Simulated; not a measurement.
# Simulated XPS, UPS and emission spectra of PrGa3Cu, part 3 of 4

What would valence photoemission of PrGa3Cu look like, and what sets its shape?

DFT, PBE, plane-wave PAW, default files, scalar-relativistic.

So far. Step 2 (The base run): At the Fermi level the DOS is 10.26 states/eV a cell, and on the broadened curves Pr 4f holds 84 % of the total there.

In doubt: a part-filled 4f shell, where there is one, can sit in one of many states, so energies may not be the lowest and differences between runs may mislead; derivatives with an open 4f shell can jump between states, which bears on forces and vibrations.

**4. Antiparallel moments**

This step: DFT, PBE, plane-wave PAW, default files, scalar-relativistic.

The spectrum can hang on the magnetic order, so an antiparallel start is tried.

Contents of input.yaml:

```yaml
crystal:
  lattice:
    - [-2.1045, 2.1045, 5.24425]
    - [2.1045, -2.1045, 5.24425]
    - [2.1045, 2.1045, -5.24425]
  atoms:
    - { symbol: Pr, position: [0.1486, 0.1486, 0.0], spin: 2.0 }
    - { symbol: Ga, position: [0.7444, 0.7444, 0.0] }
    - { symbol: Ga, position: [0.39842, 0.89842, 0.5] }
    - { symbol: Ga, position: [0.89842, 0.39842, 0.5] }
    - { symbol: Cu, position: [0.51808, 0.51808, 0.0], spin: -0.6 }
magnetization:
  spin_polarized: true
kpoints:
  mp_grid: { grid: [12, 12, 12] }
  band_path:
    path:
      - [[0.0, 0.0, 0.0], [0.0, 0.0, 0.5], [0.25, 0.25, 0.25], [0.0, 0.5, 0.0], [0.0, 0.0, 0.0], [0.5, 0.5, -0.5], [0.29026, 0.70974, -0.29026]]
      - [[-0.29026, 0.29026, 0.29026], [0.0, 0.0, 0.0]]
      - [[0.0, 0.0, 0.5], [-0.08052, 0.08052, 0.5]]
      - [[0.5, 0.5, -0.08052], [0.5, 0.5, -0.5]]
    npoints: 10
scf:
  occupations: { method: fermi_dirac, width: 0.05 }
  n_extra_bands: 14
hamiltonian:
  xc: pbe
  pseudopotentials: { kind: paw }
output:
  forces: true
  stress: true
  dos:
    projected: true
    de: 0.05
    e_range: [-30, 12]
    nscf_kmesh: { grid: [20, 20, 20] }
  fatbands: true
```

Command:

```bash
$ dft run input.yaml --threads 4 --pin off --max-ram 8192MiB --backend cpu --events-out ev --progress --plain --runs-dir out
```

Numbers of over 12 decimals in the logs are rounded to 6 here.

The program printed:

```text
[...]
Crystal: 5 atoms, lattice volume = 92.905 Å³
Basis set: ecut = 420 eV, 1797 PW (Γ), FFT grids on a1+a3, a2+a3, a3, exchange–correlation on 60×60×90 points (8 copies of the dense FFT grid, shifted against one another)
Bands: 50, of which v1, the nominal top of the filled ones, is band 36 counted from 1 (35 counted from 0)
Symmetry: 8 space group operations
[...]
k-points: 163 of 1728 (time reversal used)
[...]
Starting moments: Σ|m| = 2.6 μB on 2 of 5 sites
[...]
SCF iter   1: F=—  HF=-24939.608048 eV  |F-HF|=—  |Δ(HF+E_count)|=         —  Δρ=2.49e-1 (↑2.49e-1 ↓2.22e-1)  dr2=1.82e2  dr2_m=5.15e-1  M=1.801 μB ∫|m|=2.651 μB  β_m=0.30  ethr=3.10e-3  ⟨swp⟩=5.5  Hψ=54311  notcnv=0  defer=3
[...]
SCF iter  23: F=-24911.262579 eV  HF=-24911.262579 eV  |F-HF|=8.36e-8  |Δ(HF+E_count)|=   6.36e-9  Δρ=6.43e-6 (↑6.43e-6 ↓3.20e-6)  dr2=6.18e-8  dr2_m=6.19e-9  M=2.239 μB ∫|m|=2.299 μB  ethr=2.24e-11  ⟨swp⟩=8.9  Hψ=69849  notcnv=0
SCF 1 converged in 23 iterations: F = -24911.262579 eV  dr2 = 6.18e-8
[...]
Symmetry: 4 space group operations
k-points: 280 of 1728 (time reversal used)
SCF iter   1: F=—  HF=-24939.608050 eV  |F-HF|=—  |Δ(HF+E_count)|=         —  Δρ=2.49e-1 (↑2.49e-1 ↓2.22e-1)  dr2=1.82e2  dr2_m=5.15e-1  M=1.802 μB ∫|m|=2.651 μB  β_m=0.30  ethr=3.10e-3  ⟨swp⟩=5.5  Hψ=93327  notcnv=0  defer=6
[...]
SCF iter  30: F=-24911.276050 eV  HF=-24911.276050 eV  |F-HF|=3.64e-9  |Δ(HF+E_count)|=   1.51e-8  Δρ=2.08e-6 (↑2.08e-6 ↓3.41e-7)  dr2=3.88e-9  dr2_m=8.75e-10  M=2.232 μB ∫|m|=2.297 μB  ethr=1.02e-10  ⟨swp⟩=7.2  Hψ=122192  notcnv=0
SCF 2 converged in 30 iterations: F = -24911.276050 eV  dr2 = 3.88e-9
NSCF: frozen V_eff on 94 k-points
[...]
SCF converged after 30 iterations
Magnetization: 2.2318 μB (36.6159 up, 34.3841 down)
Absolute magnetization: 2.2978 μB (∫|ρ↑−ρ↓|, with the PAW one-centre terms)
[...]
Per-site moments (μB) at R_I (Å): [(2.124457, 1.295766), (-0.00364491, 0.979175), (-0.00452716, 1.010758), (-0.00452716, 1.010758), (-0.00217297, 0.979175)]
Free energy (F): -24911.276050 eV
[...]
Internal energy: -24911.200226 eV  (E = F + TS)
E sigma→0 (E₀):  -24911.238138 eV
Entropy (-TS):   -0.075824 eV (-15.165 meV/atom)
Fermi energy:    12.613384 eV
[...]
--- Forces (eV/Å), atoms counted from 1 ---
  atom   1  Pr    -0.00000000     0.00000000     0.02406960
  atom   2  Ga     0.00000000    -0.00000000     0.00075593
  atom   3  Ga    -0.00000000    -0.00000000     0.01724492
  atom   4  Ga     0.00000000     0.00000000     0.01724492
  atom   5  Cu    -0.00000000     0.00000000    -0.05931936
  max |Σ_I F_I| component: 4.00e-6 eV/Å
--- Stress (GPa, compression-positive) ---
        1.948016      -0.378710       0.000000
       -0.378710       1.948016       0.000000
        0.000000       0.000000       1.899971
  P = ⅓ Tr σ = 1.9320 GPa (19.320 kbar)
--- Band table (eV; the first three rows and the last of 560) ---
  k-point 0 ↑: bands = [... 32 lower, 11.0673, 11.0833, 12.4431, 12.5577, 12.5803, 12.6771, 13.0132, 13.1652, ... 10 higher]
  k-point 1 ↑: bands = [... 32 lower, 11.2147, 11.9664, 12.3700, 12.5515, 12.5874, 12.6564, 13.1047, 13.1380, ... 10 higher]
  k-point 2 ↑: bands = [... 32 lower, 11.3707, 11.9328, 11.9877, 12.5354, 12.5903, 12.8612, 13.0863, 13.2046, ... 10 higher]
  k-point 279 ↓: bands = [... 32 lower, 11.1770, 13.0024, 13.8433, 13.8626, 13.9644, 14.0380, 14.2536, 14.4113, ... 10 higher]
```

Elapsed: 9.6 min, on 4 threads of Arm Neoverse V2, shared host; peak memory 4.2 GiB; 38 min of CPU time.

Numbers from this step:

- free energy: -24911.2761 eV
- site moments: 2.124, -0.003645, -0.004527, -0.004527, -0.002173 μB

Electronic bands along the path, in eV, zero at the Fermi level; # counts the bands kept:

```tsv
point	up #12	up #13	up #14	up #15	down #10	down #11	down #12	down #13
Γ	-0.17	-0.06	-0.03	0.07	-1.48	-1.45	0.27	1.06
halfway	-0.96	-0.09	-0.05	0.01	-1.32	-0.92	-0.83	1.39
X	-1.40	-0.11	-0.11	-0.08	-2.35	-1.80	-1.30	1.44
halfway	-1.48	-0.12	-0.11	-0.08	-2.25	-1.73	-1.37	1.40
P	-1.66	-0.12	-0.10	-0.08	-2.12	-1.55	-1.55	1.10
halfway	-0.98	-0.10	-0.06	-0.03	-1.77	-1.45	-0.84	1.24
N	-0.11	-0.07	0.04	0.33	-0.86	0.16	0.64	0.83
halfway	-0.17	-0.06	0.01	0.26	-1.04	-0.86	0.54	0.58
Γ	-0.17	-0.06	-0.03	0.07	-1.48	-1.45	0.27	1.06
halfway	-0.04	-0.03	-0.01	0.35	-1.47	-1.20	0.77	1.20
M	0.05	0.15	0.21	0.48	-1.44	0.39	1.23	1.25
halfway	-0.09	-0.03	0.14	0.41	-0.32	0.22	0.61	1.31
S	-0.17	-0.08	0.04	0.41	-1.04	-0.50	0.66	1.12
jump to S0	-0.17	-0.08	0.04	0.41	-1.04	-0.50	0.66	1.12
halfway	-0.19	-0.06	0.02	0.12	-1.40	-0.79	0.20	0.82
Γ	-0.17	-0.06	-0.03	0.07	-1.48	-1.45	0.27	1.06
jump to X	-1.40	-0.11	-0.11	-0.08	-2.35	-1.80	-1.30	1.44
halfway	-1.42	-0.11	-0.11	-0.08	-2.37	-1.76	-1.31	1.44
R	-1.41	-0.11	-0.10	-0.08	-2.42	-1.65	-1.31	1.43
jump to G	-1.42	-0.09	-0.06	0.00	-2.42	-1.65	-1.31	1.37
halfway	-0.15	-0.07	0.12	0.53	-0.25	0.14	0.71	1.19
M	0.05	0.15	0.21	0.48	-1.44	0.39	1.23	1.25
```

Of the projections kept (Pr s, Pr d, Pr f, Ga s, Ga p, Cu s, Cu d, not projected), the largest for each band there; the rest of the weight can lie on other orbitals:

```tsv
point	up #12	up #13	up #14	up #15	down #10	down #11	down #12	down #13
Γ	Pr f 0.95	Pr f 1.00	Pr f 0.98	Pr d 0.55	Ga p 0.56	Ga s 0.56	Pr d 0.58	Pr f 0.76
X	Ga p 0.87	Pr f 0.96	Pr f 0.99	Pr f 0.99	Ga p 0.43	Pr d 0.48	Ga p 0.88	Pr f 0.95
P	Ga p 0.65	Pr f 0.91	Pr f 0.98	Pr f 0.99	Ga p 0.60	Ga p 0.67	Ga p 0.67	Pr f 0.41
N	Pr f 0.87	Pr f 0.91	Pr f 0.70	Pr d 0.45	Ga p 0.55	Ga p 0.43	Pr d 0.37	Ga p 0.53
Γ	Pr f 0.95	Pr f 1.00	Pr f 0.98	Pr d 0.55	Ga p 0.56	Ga s 0.56	Pr d 0.58	Pr f 0.76
M	Pr f 0.93	Pr f 0.87	Pr d 0.54	Pr f 0.94	Ga p 0.84	Pr d 0.53	Pr f 0.90	Pr f 0.71
```

The DOS has structure finer than the step of the table below, so its rows give means over 1 eV, whole bins alone (the curve runs from -19.5 to 4.67 eV). Peaks (eV: height): total -17.2: 15.8, -14.5: 72.1, -3.6: 16.7, 0.7: 17.8; Cu 3d -3.6: 14.1, -3.3: 14.4; Pr 4f 0.0: 11.1, 0.7: 16.3, 1.6: 10.7, 2.0: 9.81; Ga 4p -17.2: 0.565, -6.4: 0.550, -3.6: 1.67, -1.3: 2.26; Ga 4s -8.3: 0.608, -6.4: 0.800, -5.2: 0.822, 2.9: 0.584.

* holds the states left over by the projection beside any projected weight of its own, shared among the starred shells. Table of DOS by E, zero at the Fermi level; means over each step; 7 of 12 lines; values in states/eV/cell:

```tsv
E (eV)	total	Cu 3d	Pr 4f	Ga 4p	Ga 4s	Pr 5d	Cu 4s
-19	0	0	0	0	0	0	0
-18	3.00	0.00225	4.4e-4	0.0808	0.0132	0.00621	0.00588
-17	3.00	0.00255	4.8e-4	0.0894	0.0155	0.00681	0.00662
-16	0	0	0	0	0	0	0
-15	23.9	0.0163	0.00287	0.0410	0.0239	0.0203	0.0101
-14	6.06	0.00192	6.5e-4	0.00728	0.00278	0.00431	0.00104
-13	0	0	0	0	0	0	0
-12	0	0	0	0	0	0	0
-11	0	0	0	0	0	0	0
-10	0.285	6.0e-4	1.5e-4	0.0378	0.155	0.00546	0.0306
-9	0.847	0.00752	0.00105	0.212	0.444	0.0508	0.0526
-8	0.755	0.0167	0.00217	0.226	0.372	0.0783	0.0210
-7	1.05	0.0350	0.00411	0.335	0.423	0.115	0.0904
-6	1.29	0.0938	0.00930	0.332	0.557	0.167	0.0810
-5	1.76	0.388	0.0232	0.409	0.673	0.163	0.0418
-4	4.62	3.55	0.0171	0.713	0.0795	0.137	0.0555
-3	6.12	4.84	0.0330	0.651	0.183	0.238	0.0844
-2	2.36	0.427	0.0602	1.18	0.185	0.349	0.0537
-1	2.99	0.226	0.195	1.53	0.144	0.749	0.0274
0	4.95	0.106	3.37	0.700	0.112	0.568	0.0100
1	6.80	0.0679	5.33	0.543	0.172	0.581	0.0240
2	6.94	0.0599	4.51	0.669	0.408	1.07	0.0567
3	3.39	0.0498	0.312	0.899	0.507	1.28	0.0736
4	3.19	0.0261	0.0490	0.898	0.342	1.50	0.0771
```

Simulated valence spectra by photon energy, shown to 13 eV, since a deeper line would dwarf them at some energies; the 100 % can be that line's tail at the edge; this run's widths, added to any smearing of the DOS itself: Gaussian 0.15 eV, Lorentzian 0.05 eV plus 0.03 an eV of depth. Table of intensity by binding energy, zero at the Fermi level; values in % of the maximum within 13 eV:

```tsv
binding energy (eV)	21.2 eV	150 eV	1486.7 eV	5414.7 eV	5950 eV
-1	0.584	0.445	0.569	1.34	1.48
0	67.3	61.5	68.5	67.2	67.0
1	46.7	5.31	14.2	53.2	58.6
2	24.9	6.23	11.2	44.2	49.7
3	35.6	36.8	32.8	62.4	67.7
4	20.5	20.6	18.6	35.2	38.0
5	13.7	6.06	12.5	81.1	94.7
6	9.70	2.38	8.00	60.8	71.2
7	7.63	1.59	6.37	49.5	58.0
8	5.42	1.40	5.41	42.2	49.5
9	4.12	1.55	5.97	48.5	57.0
10	0.887	1.61	3.57	22.2	25.9
11	0.204	2.28	3.05	7.24	8.03
12	-	4.25	5.35	9.42	10.1
```

Maxima picked by a test of local sharpness, so broad peaks and shoulders can be missing; peaks within 0.45 eV of a curve's cut are left out. Valence peaks, by row, the first 40 of 43 rows:

```tsv
photon energy (eV)	binding energy (eV)	height (% of the maximum within 13 eV)	main shell	its share (%)
21.2	8.3	6.409	Pr 5d	55.29
21.2	6.4	12.6	Pr 5d	61.68
21.2	5.2	14.02	Pr 5d	54.82
21.2	3.55	70.96	Cu 3d	71.1
21.2	3.4	71.52	Cu 3d	75.29
21.2	1.3	51.6	Pr 5d	58.81
21.2	0.1	100	Pr 4f	73.3
150	14.65	382.5	Ga 3d	99.91
150	4.75	7.422	Cu 3d	83.4
150	3.35	100	Cu 3d	98.75
150	1.35	6.065	Cu 3d	60.36
150	0.1	89.4	Pr 4f	98.07
1487	17.9	71.25	Pr 5p	94.48
1487	17.2	74.7	Pr 5p	91.84
1487	14.65	445.9	Ga 3d	99.51
1487	8.35	6.703	Ga 4s	58.74
1487	6.4	9.749	Ga 4s	53.3
1487	4.85	12.83	Ga 4s	42.84
1487	3.35	79.43	Cu 3d	92.29
1487	1.35	16.23	Ga 4p	32.78
1487	0.1	100	Pr 4f	93.25
5415	17.9	747	Pr 5p	99.13
5415	17.2	763.6	Pr 5p	98.84
5415	14.65	436.8	Ga 3d	95.45
5415	8.35	54.48	Ga 4s	81.76
5415	6.4	77.18	Ga 4s	76.15
5415	5.2	84.22	Ga 4s	80.67
5415	3.55	94.32	Cu 3d	62.29
5415	3.35	95.77	Cu 3d	65.55
5415	2.3	49.44	Ga 4s	43.34
5415	1.35	62.85	Ga 4p	35.09
5415	0.1	100	Pr 4f	71.18
5950	17.9	871.9	Pr 5p	99.21
5950	17.2	890.9	Pr 5p	98.95
5950	14.65	431.6	Ga 3d	94.63
5950	8.35	63.94	Ga 4s	82.79
5950	6.4	90.38	Ga 4s	77.29
5950	5.2	98.43	Ga 4s	82.04
5950	3.55	97.37	Cu 3d	58.75
5950	3.35	98.58	Cu 3d	61.99
```

Spectra as before, but with a recipe of its own (widths, and in some runs the light), which changes peak heights and what is resolved: Gaussian 0.15 eV, Lorentzian 0.05 eV plus 0.03 times the binding energy, linear light, analyser at 0°, Fermi edge at 20 K; some photon energies differ too.

Side by side:

```tsv
quantity	this run	base run	difference
DOS at the Fermi level (states/eV/cell)	10.260	10.259	8.0e-4
```

No antiparallel state was reached: this cell holds a single atom with a sizeable moment, so it can't carry such an order.

**5. With a Hubbard U**

This step: DFT, PBE+U, plane-wave PAW, default files, scalar-relativistic.

Semilocal functionals spread d and f electrons too much; a Hubbard U localises them.

input.yaml, as its differences from that of step 4:

```diff
@@ -10,3 +10,3 @@
     - { symbol: Ga, position: [0.89842, 0.39842, 0.5] }
-    - { symbol: Cu, position: [0.51808, 0.51808, 0.0], spin: -0.6 }
+    - { symbol: Cu, position: [0.51808, 0.51808, 0.0], spin: 0.6 }
 magnetization:
@@ -28,2 +28,3 @@
   pseudopotentials: { kind: paw }
+  hubbard: [{ species: Pr, l: f, u_eff: 6 }, { species: Cu, l: d, u_eff: 6 }]
 output:
```

The program printed:

```text
basis.fft_grid_basis auto: the FFT boxes are laid along the combinations [[1, 0, 1], [0, 1, 1], [0, 0, 1]] of the cell's own vectors, 4.209, 4.209 and 6.030 Å long. The dense box has 30×30×45 points. Along the cell's own vectors, as sized, it would have 45×45×45, 2.25 times as many. Of the 8 symmetry operations that the crystal satisfies within crystal.symmetry.tolerance (time reversal apart; of a slab, those that ke [...]
Pr: projections on atomic orbitals take those of the free atom [Kr 4d10] 4f3 5s2 5p6 5d0 6s2, of charge +0.00 (hamiltonian.pseudopotentials.projection_atoms); the dataset's partial waves leave at most 1.4e-3 of an orbital's norm unspanned inside its sphere
Ga: projections on atomic orbitals take those of the free atom [Ar] 3d10 4s2 4p1, of charge +0.00 (hamiltonian.pseudopotentials.projection_atoms); the dataset's partial waves leave at most 1.1e-6 of an orbital's norm unspanned inside its sphere
Cu: projections on atomic orbitals take those of the free atom [Ne] 3s2 3p6 3d10 4s1, of charge +0.00 (hamiltonian.pseudopotentials.projection_atoms); the dataset's partial waves leave at most 2.0e-6 of an orbital's norm unspanned inside its sphere
scf.n_extra_bands = 14 over 36 filled bands (N_el = 71.0): the run solves 50 bands
Engine: dft, aarch64-unknown-linux-gnu
Pseudopotentials: kind: paw
Pseudopotential: Pr, paw, valence charge 13, recommended cutoff 420 eV (normal), Pr.paw
Pseudopotential: Ga, paw, valence charge 13, recommended cutoff 420 eV (normal), Ga.paw
Pseudopotential: Cu, paw, valence charge 19, recommended cutoff 420 eV (normal), Cu.paw
Functional definition: PBE
  parameter kappa = 0.804
  parameter beta = 0.066725
  exchange = pbe_x(kappa = kappa, mu = beta*pi^2/3)
  correlation = pbe_c(beta = beta)
Crystal: 5 atoms, lattice volume = 92.905 Å³
Basis set: ecut = 420 eV, 1797 PW (Γ), FFT grids on a1+a3, a2+a3, a3, exchange–correlation on 60×60×90 points (8 copies of the dense FFT grid, shifted against one another)
Bands: 50, of which v1, the nominal top of the filled ones, is band 36 counted from 1 (35 counted from 0)
Symmetry: 8 space group operations
Space group: I4mm (ITA 107), of the structure as read, at distance tolerance 4.5e-5 Å
Magnetic group: BNS 107.227 (UNI 887), of the structure as read, at distance tolerance 4.5e-5 Å
k-points: 163 of 1728 (time reversal used)
Non-local potential: Pr, projectors of the file, l = 0: 3, l = 1: 2, l = 2: 2, l = 3: 3
Non-local potential: Ga, projectors of the file, l = 0: 2, l = 1: 2, l = 2: 3, l = 3: 1
Non-local potential: Cu, projectors of the file, l = 0: 3, l = 1: 2, l = 2: 3, l = 3: 1
PAW form: soft (Blöchl's): semilocal exchange-correlation on the pseudo side does not see the compensation charge
PAW one-centre angular grid: Pr, 590 points (default); XC on 64 Gauss nodes
PAW one-centre angular grid: Ga, 590 points (default); XC on 64 Gauss nodes
[...]
spin=Collinear: Kerker preconditioning applied to the charge; magnetization (m = ρ↑ − ρ↓) channel mixes plain (no charge-response kernel on spin).
SCF iter   2: F=—  HF=-24912.604502 eV  |F-HF|=—  |Δ(HF+E_count)|=    2.88e0  Δρ=1.58e-1 (↑1.58e-1 ↓8.79e-2)  dr2=4.34e1  dr2_m=3.62e0  M=0.495 μB ∫|m|=0.555 μB  β_m=0.30  ethr=3.10e-3  ⟨swp⟩=3.9  Hψ=41488  notcnv=0  defer=1945
SCF iter   3: F=—  HF=-24906.414121 eV  |F-HF|=—  |Δ(HF+E_count)|=    6.19e0  Δρ=5.81e-2 (↑5.71e-2 ↓5.81e-2)  dr2=9.32e0  dr2_m=4.24e-1  M=1.282 μB ∫|m|=1.366 μB  β_m=0.30  ethr=3.10e-3  ⟨swp⟩=3.8  Hψ=39407  notcnv=0  defer=1297
SCF iter   4: F=—  HF=-24920.136391 eV  |F-HF|=—  |Δ(HF+E_count)|=    1.37e1  Δρ=4.94e-1 (↑4.94e-1 ↓4.71e-2)  dr2=2.57e2  dr2_m=5.55e1  M=7.146 μB ∫|m|=7.179 μB  β_m=0.30  ethr=3.10e-3  ⟨swp⟩=4.5  Hψ=42394  notcnv=0  defer=1427
SCF iter   5: F=—  HF=-24906.514235 eV  |F-HF|=—  |Δ(HF+E_count)|=    1.36e1  Δρ=2.40e-1 (↑2.40e-1 ↓2.15e-2)  dr2=6.89e1  dr2_m=1.26e1  M=5.264 μB ∫|m|=5.286 μB  β_m=0.30  ethr=3.10e-3  ⟨swp⟩=4.0  Hψ=39941  notcnv=0  defer=691
SCF iter   6: F=—  HF=-24925.331424 eV  |F-HF|=—  |Δ(HF+E_count)|=    1.88e1  Δρ=4.46e-1 (↑4.46e-1 ↓4.40e-2)  dr2=2.43e2  dr2_m=3.94e1  M=7.174 μB ∫|m|=7.198 μB  β_m=0.30  ethr=3.10e-3  ⟨swp⟩=3.6  Hψ=39511  notcnv=0  defer=1130
SCF iter   7: F=—  HF=-24906.114168 eV  |F-HF|=—  |Δ(HF+E_count)|=    1.92e1  Δρ=3.53e-1 (↑3.53e-1 ↓3.53e-2)  dr2=1.59e2  dr2_m=2.46e1  M=6.859 μB ∫|m|=6.889 μB  β_m=0.30  ethr=3.10e-3  ⟨swp⟩=3.4  Hψ=39429  notcnv=0  defer=2145
SCF iter   8: F=—  HF=-24908.010634 eV  |F-HF|=—  |Δ(HF+E_count)|=    1.90e0  Δρ=3.77e-1 (↑3.77e-1 ↓4.17e-2)  dr2=1.85e2  dr2_m=2.73e1  M=7.069 μB ∫|m|=7.095 μB  β_m=0.30  ethr=3.10e-3  ⟨swp⟩=2.4  Hψ=28953  notcnv=0  defer=2159
SCF iter   9: F=—  HF=-24906.452617 eV  |F-HF|=—  |Δ(HF+E_count)|=    1.56e0  Δρ=3.71e-1 (↑3.71e-1 ↓4.54e-2)  dr2=1.86e2  dr2_m=2.61e1  M=7.083 μB ∫|m|=7.108 μB  β_m=0.30  ethr=3.10e-3  ⟨swp⟩=2.3  Hψ=24509  notcnv=0  defer=2165
SCF iter  10: F=—  HF=-24896.190536 eV  |F-HF|=—  |Δ(HF+E_count)|=    1.03e1  Δρ=2.34e-1 (↑2.34e-1 ↓3.43e-2)  dr2=6.43e1  dr2_m=1.34e1  M=0.577 μB ∫|m|=0.688 μB  β_m=0.30  ethr=3.10e-3  ⟨swp⟩=4.5  Hψ=39875  notcnv=0  defer=2082
[...]
spin-set hold released at iteration 13 (site moments contracting): the magnetisation degrees of freedom join the quasi-Newton model from the next iteration; the mixer history was flushed
[...]
SCF 1 converged in 33 iterations: F = -24908.761834 eV  dr2 = 2.11e-8
[...]
Symmetry: 4 space group operations
k-points: 280 of 1728 (time reversal used)
[...]
Starting moments: Σ|m| = 2.6 μB on 2 of 5 sites; this step starts from the density that it was given
[...]
spin=Collinear: Kerker preconditioning applied to the charge; magnetization (m = ρ↑ − ρ↓) channel mixes plain (no charge-response kernel on spin).
[...]
SCF 2 converged in 8 iterations: F = -24909.607101 eV  dr2 = 3.20e-10
[...]
spin=Collinear: Kerker preconditioning applied to the charge; magnetization (m = ρ↑ − ρ↓) channel mixes plain (no charge-response kernel on spin).
[...]
SCF 3 converged in 8 iterations: F = -24909.771525 eV  dr2 = 1.33e-8
[...]
spin=Collinear: Kerker preconditioning applied to the charge; magnetization (m = ρ↑ − ρ↓) channel mixes plain (no charge-response kernel on spin).
[...]
```

Run time: 17 min. Hardware: 4 threads; peak memory 6.6 GiB.

The run was cut off at its time limit.

(Continued in part 4 of 4.)

[Logs are printed without paths, hosts, clocks, repeated set-up lines and the standing remarks that a program may print on its own settings, such as how far it seeks lower states.]

[Hosts, paths, dates, database ids (printed as entryN), source tags and the programs' standing remarks are cut or masked in the printed files.]

[Maps of the electrostatic potential energy from the program leave out the sawtooth potential of an applied field or a dipole correction, so their vacuum need not be flat; work functions include it.]

[Peak lists hold at most the 14 tallest peaks of each spectrum; further lines can be left out.]
